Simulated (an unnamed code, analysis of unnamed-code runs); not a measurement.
# V_Al in SrAl2S4 (Cccm), charge 0

One charge state (0) of a vacancy in SrAl2S4 (Cccm), run in a cell of 56 host atoms with 1 Al taken out.

Main program and level: unnamed code; plane-wave PAW DFT, PBEsol; relaxation and single points of a defect supercell.

### Step 1. Starting point

The cell holds 55 atoms: 8 Sr, 15 Al and 32 S. Cell: a = 14.695 Å, b = 11.978 Å, c = 11.937 Å, α = 75.8°, β = 52.2°, γ = 52.0°. It derives from SrAl2S4 (space group Cccm). Nearest the centre at fractional (0.619, 0.381, 0.620): S30 at 2.25 Å, S47 at 2.27 Å, S53 at 2.27 Å, S27 at 2.29 Å, Al13 at 2.95 Å, Al14 at 2.98 Å, S25 at 3.71 Å, Sr4 at 3.76 Å.

Known beforehand: the electronic dielectric constant, (5.15, 4.65, 4.64), and the static one, (9.32, 8.46, 7.92), from a response run on this crystal (DFPT, PBEsol) at that run's own cell.

The cell's shortest repeat is 11.8 Å.

Spin is on, and the cell's moment is fixed at 3 μB.

### Step 2. Relaxation, PBEsol

Each atom starts 0.05 Å or so off its site in a random direction: a symmetric start keeps its symmetry, and would miss off-centre moves and Jahn–Teller distortions. Forces are taken at the zone centre alone. The moment is locked at 3 μB to get this spin state; other moments, where tried, are runs of their own.

q0_M3.relax_smeared/input.yaml reads:

```yaml
crystal:
  lattice:
    - [0.0, 10.36681709, 10.41477452]
    - [5.91708563, 0.0, 10.41477452]
    - [5.91708563, 10.36681709, 0.0]
  atoms:
    - { symbol: Sr, position: [0.375, 0.875, 0.125] }
    - { symbol: Sr, position: [0.375, 0.875, 0.625] }
    - { symbol: Sr, position: [0.875, 0.375, 0.125] }
    - { symbol: Sr, position: [0.875, 0.375, 0.625] }
    - { symbol: Sr, position: [0.125, 0.625, 0.375] }
    - { symbol: Sr, position: [0.125, 0.625, 0.875] }
    - { symbol: Sr, position: [0.625, 0.125, 0.375] }
    - { symbol: Sr, position: [0.625, 0.125, 0.875] }
    - { symbol: Al, position: [0.11860939, 0.88139061, 0.11981368] }
    - { symbol: Al, position: [0.11860939, 0.88139061, 0.61981368] }
    - { symbol: Al, position: [0.61860939, 0.38139061, 0.11981368] }
    - { symbol: Al, position: [0.38139061, 0.61860939, 0.38018632] }
    - { symbol: Al, position: [0.38139061, 0.61860939, 0.88018632] }
    - { symbol: Al, position: [0.88139061, 0.11860939, 0.38018632] }
    - { symbol: Al, position: [0.88139061, 0.11860939, 0.88018632] }
    - { symbol: Al, position: [0.36981368, 0.13018632, 0.36860939] }
    - { symbol: Al, position: [0.36981368, 0.13018632, 0.86860939] }
    - { symbol: Al, position: [0.86981368, 0.63018632, 0.36860939] }
    - { symbol: Al, position: [0.86981368, 0.63018632, 0.86860939] }
    - { symbol: Al, position: [0.13018632, 0.36981368, 0.13139061] }
    - { symbol: Al, position: [0.13018632, 0.36981368, 0.63139061] }
    - { symbol: Al, position: [0.63018632, 0.86981368, 0.13139061] }
    - { symbol: Al, position: [0.63018632, 0.86981368, 0.63139061] }
    - { symbol: S, position: [0.32363615, 0.67636385, 0.09106717] }
    - { symbol: S, position: [0.32363615, 0.67636385, 0.59106717] }
    - { symbol: S, position: [0.82363615, 0.17636385, 0.09106717] }
    - { symbol: S, position: [0.82363615, 0.17636385, 0.59106717] }
    - { symbol: S, position: [0.17636385, 0.82363615, 0.40893283] }
    - { symbol: S, position: [0.17636385, 0.82363615, 0.90893283] }
    - { symbol: S, position: [0.67636385, 0.32363615, 0.40893283] }
    - { symbol: S, position: [0.67636385, 0.32363615, 0.90893283] }
    - { symbol: S, position: [0.34106717, 0.15893283, 0.07363615] }
    - { symbol: S, position: [0.34106717, 0.15893283, 0.57363615] }
    - { symbol: S, position: [0.84106717, 0.65893283, 0.07363615] }
    - { symbol: S, position: [0.84106717, 0.65893283, 0.57363615] }
    - { symbol: S, position: [0.15893283, 0.34106717, 0.42636385] }
    - { symbol: S, position: [0.15893283, 0.34106717, 0.92636385] }
    - { symbol: S, position: [0.65893283, 0.84106717, 0.42636385] }
    - { symbol: S, position: [0.65893283, 0.84106717, 0.92636385] }
    - { symbol: S, position: [0.41743096, 0.91743096, 0.33256904] }
    - { symbol: S, position: [0.41743096, 0.91743096, 0.83256904] }
    - { symbol: S, position: [0.91743096, 0.41743096, 0.33256904] }
    - { symbol: S, position: [0.91743096, 0.41743096, 0.83256904] }
    - { symbol: S, position: [0.08256904, 0.08256904, 0.16743096] }
    - { symbol: S, position: [0.08256904, 0.08256904, 0.66743096] }
    - { symbol: S, position: [0.58256904, 0.58256904, 0.16743096] }
    - { symbol: S, position: [0.58256904, 0.58256904, 0.66743096] }
    - { symbol: S, position: [0.08256904, 0.58256904, 0.16743096] }
    - { symbol: S, position: [0.08256904, 0.58256904, 0.66743096] }
    - { symbol: S, position: [0.58256904, 0.08256904, 0.16743096] }
    - { symbol: S, position: [0.58256904, 0.08256904, 0.66743096] }
    - { symbol: S, position: [0.41743096, 0.41743096, 0.33256904] }
    - { symbol: S, position: [0.41743096, 0.41743096, 0.83256904] }
    - { symbol: S, position: [0.91743096, 0.91743096, 0.33256904] }
    - { symbol: S, position: [0.91743096, 0.91743096, 0.83256904] }
  host:
    repeats: [1, 1, 1]
    atoms:
      - { symbol: Sr, position: [0.375, 0.875, 0.125] }
      - { symbol: Sr, position: [0.375, 0.875, 0.625] }
      # ... 54 more atoms of the perfect host
basis:
  ecutwfc: 420
  xc_grid: 2
hamiltonian:
  xc: pbesol
kpoints:
  mp_grid: { grid: [1, 1, 1] }
magnetization:
  spin_polarized: true
  initial_magnetization: 3
  spin_locking: { lock_magnetization: hard }
scf:
  occupations: { method: fermi_dirac, width: 0.01 }
  max_iter: 60
output:
  forces: true
  charged_corrections:
    epsilon: [5.15, 4.65, 4.64]
    static_epsilon: [9.32, 8.46, 7.92]
    defect_position: [0.619155, 0.380845, 0.62021]
relax:
  f_tol: 0.01
  max_steps: 80
  random_displacement: { amplitude: 0.05, seed: 4405 }
checkpoint:
  write: "../q0_M3.relax_smeared.run"
  compress: false
  write_wavefunctions: true
  write_every: 100000
```

Command:

```bash
$ dft run input.yaml --threads 4 --pin off --max-ram 7536MiB --backend cpu --events-out ev --progress --plain --runs-dir out
```

Numbers of over 12 decimals in the logs are rounded to 6 here.

The program printed:

```text
[... repeated set-up lines and file paths are left out, and long positions are rounded to six places ...]
Engine: dft, aarch64-unknown-linux-gnu
Pseudopotentials: kind: paw
Pseudopotential: Sr, paw, valence charge 10, recommended cutoff 420 eV (normal), Sr.paw
Pseudopotential: Al, paw, valence charge 3, recommended cutoff 420 eV (normal), Al.paw
Pseudopotential: S, paw, valence charge 6, recommended cutoff 420 eV (normal), S.paw
Functional definition: PBEsol
  exchange = pbesol_x
  correlation = pbesol_c
Crystal: 55 atoms, lattice volume = 1277.713 Å³
Basis set: ecut = 420 eV, 24919 PW (Γ), exchange–correlation on 200×162×160 points (8 copies of the dense FFT grid, shifted against one another)
Bands: 215, of which v1, the nominal top of the filled ones, is band 159 counted from 1 (158 counted from 0)
Symmetry: 1 space group operations
k-points: 1
Non-local potential: Sr, projectors of the file, l = 0: 3, l = 1: 2, l = 2: 2
Non-local potential: Al, projectors of the file, l = 0: 2, l = 1: 2, l = 2: 1
Non-local potential: S, projectors of the file, l = 0: 2, l = 1: 2, l = 2: 2
PAW form: soft (Blöchl's): semilocal exchange-correlation on the pseudo side does not see the compensation charge
PAW frozen core: Sr, regenerated for the run's functional, and the local potential with it (the file was generated under x = pbe(κ = 0.804, μ = 0.219515), c = pbe(β = 0.066725))
PAW frozen core: Al, regenerated for the run's functional, and the local potential with it (the file was generated under x = pbe(κ = 0.804, μ = 0.219515), c = pbe(β = 0.066725))
PAW frozen core: S, regenerated for the run's functional, and the local potential with it (the file was generated under x = pbe(κ = 0.804, μ = 0.219515), c = pbe(β = 0.066725))
PAW one-centre angular grid: Sr, 110 points (default); XC on 64 Gauss nodes
PAW one-centre angular grid: Al, 110 points (default); XC on 64 Gauss nodes
PAW one-centre angular grid: S, 110 points (default); XC on 64 Gauss nodes
Initial density: superposition of atomic densities (chi_scale 0.1, normalization cell, long waves kept (reshape's long-wave potential 0.06 eV rms))
Starting moments: Σ|m| = 3 μB on 55 of 55 sites
Initial wavefunctions: pseudopotential atomic-orbital guess
Functional: x = pbesol(κ = 0.804, μ = 0.123457), c = pbesol(β = 0.046)
SCF iter   1: F=—  HF=-64208.737622 eV  |F-HF|=—  |Δ(HF+E_count)|=         —  Δρ=2.10e-2 (↑1.81e-2 ↓2.10e-2)  dr2=3.07e1  dr2_m=4.18e-1  M=3.000 μB ∫|m|=3.041 μB  β_m=0.30  ethr=3.10e-3  ⟨swp⟩=10.0  Hψ=2496  notcnv=0  defer=3
preconditioner: auto → Resta (q_TF=auto, 2.163 Å⁻¹)  ε∞=4.3  [insulator: Δε(μ)=0.671 eV  Ē_g=9.095 eV  σ=0.010 eV  W_gap=1.00  n_scr=192 (ndim 8)  ℏωp=16.5 eV  f_vac=0.000  D(μ)=0.00/eV (n_scr^D=0)  ε∞_Penn≈4.3]
spin=Collinear: Resta preconditioning applied to the charge; magnetization (m = ρ↑ − ρ↓) channel mixes plain (no charge-response kernel on spin).
SCF iter   2: F=—  HF=-64203.253718 eV  |F-HF|=—  |Δ(HF+E_count)|=    5.48e0  Δρ=1.47e-2 (↑1.30e-2 ↓1.47e-2)  dr2=1.56e1  dr2_m=2.19e-1  M=3.000 μB ∫|m|=3.068 μB  β_m=0.65  ethr=3.10e-3  ⟨swp⟩=3.5  Hψ=662  notcnv=0  defer=104
SCF iter   3: F=—  HF=-64197.708035 eV  |F-HF|=—  |Δ(HF+E_count)|=    5.55e0  Δρ=2.56e-3 (↑2.31e-3 ↓2.56e-3)  dr2=4.23e-1  dr2_m=3.65e-3  M=3.000 μB ∫|m|=3.124 μB  β_m=0.76  ethr=3.10e-3  ⟨swp⟩=4.0  Hψ=664  notcnv=0  defer=104
SCF iter   4: F=—  HF=-64197.712229 eV  |F-HF|=—  |Δ(HF+E_count)|=   4.19e-3  Δρ=1.28e-3 (↑8.40e-4 ↓1.28e-3)  dr2=1.03e-1  dr2_m=2.18e-3  M=3.000 μB ∫|m|=3.137 μB  β_m=0.79  ethr=1.33e-4  ⟨swp⟩=4.0  Hψ=731  notcnv=0  defer=103
SCF iter   5: F=—  HF=-64197.728249 eV  |F-HF|=—  |Δ(HF+E_count)|=   1.60e-2  Δρ=6.53e-4 (↑3.18e-4 ↓6.53e-4)  dr2=3.06e-2  dr2_m=6.96e-4  M=3.000 μB ∫|m|=3.137 μB  β_m=0.73  ethr=3.24e-5  ⟨swp⟩=4.0  Hψ=561  notcnv=0  defer=103
SCF iter   6: F=—  HF=-64197.732111 eV  |F-HF|=—  |Δ(HF+E_count)|=   3.86e-3  Δρ=1.81e-4 (↑1.49e-4 ↓1.81e-4)  dr2=3.32e-3  dr2_m=2.86e-5  M=3.000 μB ∫|m|=3.138 μB  β_m=0.87  ethr=9.66e-6  ⟨swp⟩=3.0  Hψ=547  notcnv=0  defer=103
SCF iter   7: F=—  HF=-64197.737425 eV  |F-HF|=—  |Δ(HF+E_count)|=   5.31e-3  Δρ=7.37e-5 (↑5.70e-5 ↓7.37e-5)  dr2=5.92e-4  dr2_m=5.74e-6  M=3.000 μB ∫|m|=3.138 μB  β_m=0.91  ethr=1.05e-6  ⟨swp⟩=4.0  Hψ=585  notcnv=0  defer=103
SCF iter   8: F=—  HF=-64197.739728 eV  |F-HF|=—  |Δ(HF+E_count)|=   2.30e-3  Δρ=5.56e-5 (↑2.46e-5 ↓5.56e-5)  dr2=2.14e-4  dr2_m=5.26e-6  M=3.000 μB ∫|m|=3.138 μB  β_m=0.82  ethr=1.87e-7  ⟨swp⟩=3.0  Hψ=718  notcnv=0  defer=103
SCF iter   9: F=—  HF=-64197.739821 eV  |F-HF|=—  |Δ(HF+E_count)|=   9.26e-5  Δρ=1.76e-5 (↑1.15e-5 ↓1.76e-5)  dr2=2.12e-5  dr2_m=4.46e-7  M=3.000 μB ∫|m|=3.138 μB  β_m=0.87  ethr=6.75e-8  ⟨swp⟩=2.0  Hψ=546  notcnv=0  defer=103
SCF iter  10: F=-64197.739849 eV  HF=-64197.739846 eV  |F-HF|=2.11e-6  |Δ(HF+E_count)|=   2.56e-5  Δρ=4.82e-6 (↑4.61e-6 ↓4.82e-6)  dr2=2.00e-6  dr2_m=1.03e-8  M=3.000 μB ∫|m|=3.138 μB  ethr=7.89e-10  ⟨swp⟩=3.0  Hψ=1469  notcnv=0
SCF 1 converged in 10 iterations: F = -64197.739849 eV  dr2 = 2.00e-6
  greatest PAW one-centre occupation: 0.986 electrons in one spin orbital (limit 2), on the Sr atom at site 2 (counted from 0), in its partial waves of l = 0
relax step   1: F+E_penalty+E_count = -64197.73984851 eV  Δ(F+E_penalty+E_count) = +0.000e0 eV  max|allowed force component| = 1.192e0 eV/Å  Δτ_max = 0.0000 Å  (10 SCF iters, dr2 threshold 2.50e-6 eV, accepted)
[... the SCF cycles and remarks between the steps are left out from here to the last step ...]
relax step   2: F+E_penalty+E_count = -64198.18786905 eV  Δ(F+E_penalty+E_count) = -4.480e-1 eV  max|allowed force component| = 8.361e-1 eV/Å  Δτ_max = 0.1356 Å  (6 SCF iters, dr2 threshold 8.89e-5 eV, accepted)
relax step   3: F+E_penalty+E_count = -64198.21634504 eV  Δ(F+E_penalty+E_count) = -2.848e-2 eV  max|allowed force component| = 2.521e-1 eV/Å  Δτ_max = 0.2000 Å  (7 SCF iters, dr2 threshold 4.37e-5 eV, accepted)
relax step   4: F+E_penalty+E_count = -64198.33281146 eV  Δ(F+E_penalty+E_count) = -1.165e-1 eV  max|allowed force component| = 8.749e-2 eV/Å  Δτ_max = 0.1869 Å  (8 SCF iters, dr2 threshold 5.78e-6 eV, accepted)
relax step   5: F+E_penalty+E_count = -64198.34234185 eV  Δ(F+E_penalty+E_count) = -9.530e-3 eV  max|allowed force component| = 6.868e-2 eV/Å  Δτ_max = 0.2000 Å  (8 SCF iters, dr2 threshold 6.96e-7 eV, accepted)
relax step   6: F+E_penalty+E_count = -64198.33015381 eV  Δ(F+E_penalty+E_count) = +1.219e-2 eV  max|allowed force component| = 1.511e-1 eV/Å  Δτ_max = 0.1183 Å  (8 SCF iters, dr2 threshold 5.68e-7 eV, rejected (line search))
relax step   7: F+E_penalty+E_count = -64198.34906539 eV  Δ(F+E_penalty+E_count) = -6.724e-3 eV  max|allowed force component| = 1.925e-2 eV/Å  Δτ_max = 0.0592 Å  (9 SCF iters, accepted)
relax step   8: F+E_penalty+E_count = -64198.34993223 eV  Δ(F+E_penalty+E_count) = -8.668e-4 eV  max|allowed force component| = 1.305e-2 eV/Å  Δτ_max = 0.0326 Å  (7 SCF iters, accepted)
relax step   9: F+E_penalty+E_count = -64198.35045669 eV  Δ(F+E_penalty+E_count) = -5.245e-4 eV  max|allowed force component| = 1.497e-2 eV/Å  Δτ_max = 0.0555 Å  (7 SCF iters, accepted)
relax step  10: F+E_penalty+E_count = -64198.35056493 eV  Δ(F+E_penalty+E_count) = -1.082e-4 eV  max|allowed force component| = 7.778e-3 eV/Å  Δτ_max = 0.0233 Å  (7 SCF iters, dr2 threshold 1.03e-7 eV, accepted)
iter 1 solved again at ethr=2.51e-12 eV; its pass at ethr=3.10e-3 eV (dr2=7.97e-9 eV) is discarded
SCF iter   1: F=—  HF=-64198.350565 eV  |F-HF|=—  |Δ(HF+E_count)|=         —  Δρ=3.48e-7 (↑2.75e-7 ↓3.48e-7)  dr2=7.89e-9  dr2_m=2.64e-10  M=3.000 μB ∫|m|=3.146 μB  β_m=0.30  ethr=2.51e-12  ⟨swp⟩=2.5  Hψ=1370  notcnv=0  defer=102
SCF iter   2: F=-64198.350565 eV  HF=-64198.350565 eV  |F-HF|=4.18e-9  |Δ(HF+E_count)|=   1.84e-9  Δρ=2.35e-7 (↑2.06e-7 ↓2.35e-7)  dr2=3.43e-9  dr2_m=1.25e-10  M=3.000 μB ∫|m|=3.146 μB  ethr=2.49e-12  ⟨swp⟩=2.0  Hψ=660  notcnv=0
SCF 11 converged in 2 iterations: F = -64198.350565 eV  dr2 = 3.43e-9
relax step  11: F+E_penalty+E_count = -64198.35056493 eV  Δ(F+E_penalty+E_count) = -2.547e-9 eV  max|allowed force component| = 7.775e-3 eV/Å  Δτ_max = 0.0000 Å  (2 SCF iters, accepted)
NSCF: frozen V_eff on 1 k-points
the band table was solved once a step of the walk had ended and its energy, with any forces and stress, was formed, with the checks that follow a solve (2108 applications of the Hamiltonian). They found nothing against the state; [...]
SCF converged after 2 iterations
Magnetization: 3.0000 μB (160.0000 up, 157.0000 down)
Absolute magnetization: 3.1432 μB (∫|ρ↑−ρ↓|, with the PAW one-centre terms)
Spin contamination: 0.0076 ħ² per cell (⟨S²⟩ above its minimum at these occupations)
Per-site moments (μB) at R_I (Å): [(0.000307774, 1.264422), (0.000944405, 1.252004), (0.00185737, 1.252374), [... 52 left out ...]
Free energy (F): -64198.350565 eV
Harris-Foulkes:  -64198.350565 eV  (|F-HF|=4.18e-9)
Internal energy: -64198.350565 eV  (E = F + TS)
E sigma→0 (E₀):  -64198.350565 eV
Fermi energy:    4.591187 (↑ 6.285896, ↓ 4.488723) eV
--- Per-component energies (eV) ---
  E_band       = -1028.675705
  E_kinetic    = 5750.252222
  E_local      = -10368.473311  (includes V_loc(G=0)·N_el)
  E_nonlocal   = 2692.692528
  E_hartree    = 2995.194926
  E_xc         = -5055.666921
  E_vxc        = -4545.333775  (∫ρ·V_xc dr)
  E_paw        = -46672.171408  (= ΣΔE_a)
  E_vpaw       = -548.202882  (= ΣTr[D̂ρ^β])
  E_aug_tail   = 0.000003  (compensation charges beyond the density's cutoff)
  E_ewald      = -13543.522846
  E_core_change = 3.344242  (= ΣΔE_core)
  E_smearing   = -0.000000  (= −TS)
  E_closure    = -0.000000  (closes the sum)
  Σ components = -64198.350565   (vs F -64198.350565, Δ=0.00e0)
--- Forces (eV/Å), atoms counted from 1 ---
  atom   1  Sr     0.00006547    -0.00092686     0.00322395
  atom   2  Sr    -0.00101299     0.00243059    -0.00036193
  [... 1 atom left out ...]
  atom   4  Sr    -0.00063051     0.00045119    -0.00157005
  [... 3 atoms left out ...]
  atom   8  Sr     0.00033986     0.00092652     0.00172516
  [... 4 atoms left out ...]
  atom  13  Al    -0.00627419     0.00087212     0.00103604
  atom  14  Al    -0.00381700     0.00777463    -0.00087262
  [... 10 atoms left out ...]
  atom  25  S      0.00131166     0.00233293     0.00010732
  [... 1 atom left out ...]
  atom  27  S     -0.00456187    -0.00736555     0.00067968
  [... 2 atoms left out ...]
  atom  30  S      0.00584618    -0.00469995     0.00041805
  [... 11 atoms left out ...]
  atom  42  S     -0.00123879     0.00200077     0.00034840
  [... 4 atoms left out ...]
  atom  47  S     -0.00088029    -0.00043653    -0.00433068
  [... 5 atoms left out ...]
  atom  53  S      0.00134986    -0.00092350     0.00188144
  [... 2 atoms left out ...]
  max |Σ_I F_I| component: 3.65e-5 eV/Å
--- Band table (eV) ---
  k-point 0 ↑: bands = ["-29.2262", "-29.2247", "-29.2103", "-29.2079", [... 207 left out ...] "10.4861", "10.5093", "10.5372", "10.5867"]
  k-point 0 ↓: bands = ["-29.2261", "-29.2246", "-29.2096", "-29.2073", [... 207 left out ...] "10.5016", "10.5438", "10.5549", "10.6268"]
--- Relaxed structure (11 steps of the walk, 10 accepted, 0 SCFs on fresh bases) ---
  F+E_penalty+E_count = -64198.35056493 eV   max|allowed force component| = 7.775e-3 eV/Å
  atoms:
    - { symbol: Sr, position: [0.376198, 0.872978, 0.125279] }
    - { symbol: Sr, position: [0.376426, 0.871330, 0.623987] }
    [... 1 atom left out ...]
    - { symbol: Sr, position: [0.870216, 0.376138, 0.625064] }
    [... 3 atoms left out ...]
    - { symbol: Sr, position: [0.623665, 0.129326, 0.871660] }
    [... 4 atoms left out ...]
    - { symbol: Al, position: [0.384216, 0.615577, 0.879481] }
    - { symbol: Al, position: [0.875814, 0.123802, 0.382327] }
    [... 10 atoms left out ...]
    - { symbol: S, position: [0.321455, 0.678305, 0.593287] }
    [... 1 atom left out ...]
    - { symbol: S, position: [0.795694, 0.203918, 0.597658] }
    [... 2 atoms left out ...]
    - { symbol: S, position: [0.679691, 0.319893, 0.400440] }
    [... 11 atoms left out ...]
    - { symbol: S, position: [0.920627, 0.416181, 0.329016] }
    [... 4 atoms left out ...]
    - { symbol: S, position: [0.581817, 0.583585, 0.671182] }
    [... 5 atoms left out ...]
    - { symbol: S, position: [0.417566, 0.417542, 0.835253] }
    [... 2 atoms left out ...]
```

Run time: 2.4 min. Hardware: 4 threads of Arm Neoverse V1, shared host; peak memory 2 GiB.

Relaxation path:

| step | energy less that of the first step (eV) | largest force component (eV/Å) |
| --- | --- | --- |
| 1 | 0.0000 | 1.1924 |
| 2 | -0.4480 | 0.8361 |
| 3 | -0.4765 | 0.2521 |
| 4 | -0.5930 | 0.0875 |
| 5 | -0.6025 | 0.0687 |
| 6 | -0.5903 | 0.1511 |
| 7 | -0.6092 | 0.0192 |
| 8 | -0.6101 | 0.0131 |
| 9 | -0.6106 | 0.0150 |
| 10 | -0.6107 | 0.0078 |
| 11 | -0.6107 | 0.0078 |

Relaxation step 6 was tried and not accepted.

The atoms that moved most (Å, from the sites as typed, ahead of the random displacement, the mean shift of all atoms taken out):

| atom | dx | dy | dz | length |
| --- | --- | --- | --- | --- |
| S27 | 0.202 | -0.221 | -0.001 | 0.299 |
| S30 | -0.073 | -0.053 | -0.001 | 0.090 |
| S26 | 0.062 | 0.033 | 0.000 | 0.070 |
| S41 | -0.057 | 0.018 | -0.034 | 0.069 |
| S48 | -0.057 | 0.017 | 0.034 | 0.068 |
| Sr4 | 0.007 | -0.049 | -0.035 | 0.060 |
| Sr8 | 0.005 | -0.048 | 0.034 | 0.059 |
| Al14 | 0.043 | -0.035 | -0.001 | 0.056 |

The largest force component ends at 0.0078 eV/Å, within the tolerance of 0.01 eV/Å. The energy fell by 0.61 eV, counted from the randomly displaced start.

Neighbours of the ideal centre at the end:

| atom | distance (Å) |
| --- | --- |
| S27 | 1.994 |
| S53 | 2.278 |
| S47 | 2.289 |
| S30 | 2.336 |
| Al13 | 2.934 |
| Al14 | 2.937 |
| Sr4 | 3.698 |
| Sr8 | 3.703 |
| S25 | 3.717 |

(Continued in part 2 of 2.)

[Logs are printed without paths, hosts, clocks, repeated set-up lines and the standing remarks that a program may print on its own settings, such as how far it seeks lower states.]

[Hosts, paths, dates, database ids (printed as entryN), source tags and the programs' standing remarks are cut or masked in the printed files.]

[A defect's name tells the site on which it was built; relaxed atoms can leave that site.]

[For some hosts the program warned that the k-mesh of the response run may be too coarse for force constants and the static dielectric constant; such warnings are not shown here.]
